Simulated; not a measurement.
Entries from a set of simulations; values are calculated unless marked as measured.

```xyz
2
Lattice="0.000 2.773 2.773 2.773 0.000 2.773 2.773 2.773 0.000" Properties=species:S:1:pos:R:3 pbc="T T T" subject="AgCl (Fm-3m): spin-orbit coupling beyond the local functionals" method="DFT, HSE06 with spin-orbit coupling, plane waves, PAW (and 1 further level or step)" program="unnamed code" settings_of_one_run="cutoff 420 eV, 4×4×4 k-mesh, smearing width 0.02 eV, default PAW" cost="2 runs, 35 s in all on 1 × NVIDIA H100 80GB HBM3 (shared by 6 runs) with 3 threads of AMD EPYC 7R13 (Zen 3), shared host (the runs of this entry)" notes="The cell and positions are those that the Materials Project relaxed with its own functionals (PBE, PBE+U or r2SCAN), kept fixed." hse06="2.42 eV" hse06_soc="2.38 eV"
Ag    0.000    0.000    0.000
Cl    2.773    2.773    2.773
```

[Paths, hosts, dates, memory and timing lines, banners, echoed tables and standing remarks are left out of the program output.]

[Logs are printed without paths, hosts, clocks, repeated set-up lines and the standing remarks that a program may print on its own settings, such as how far it seeks lower states.]

[Runs of the session that timed out or met a known fault of the program may be left out.]

[Cells called generated may have been cut or substituted from an entry of the Crystallography Open Database or the Materials Project.]

[Hosts, paths, dates, database ids (printed as entryN), source tags and the programs' standing remarks are cut or masked in the printed files.]
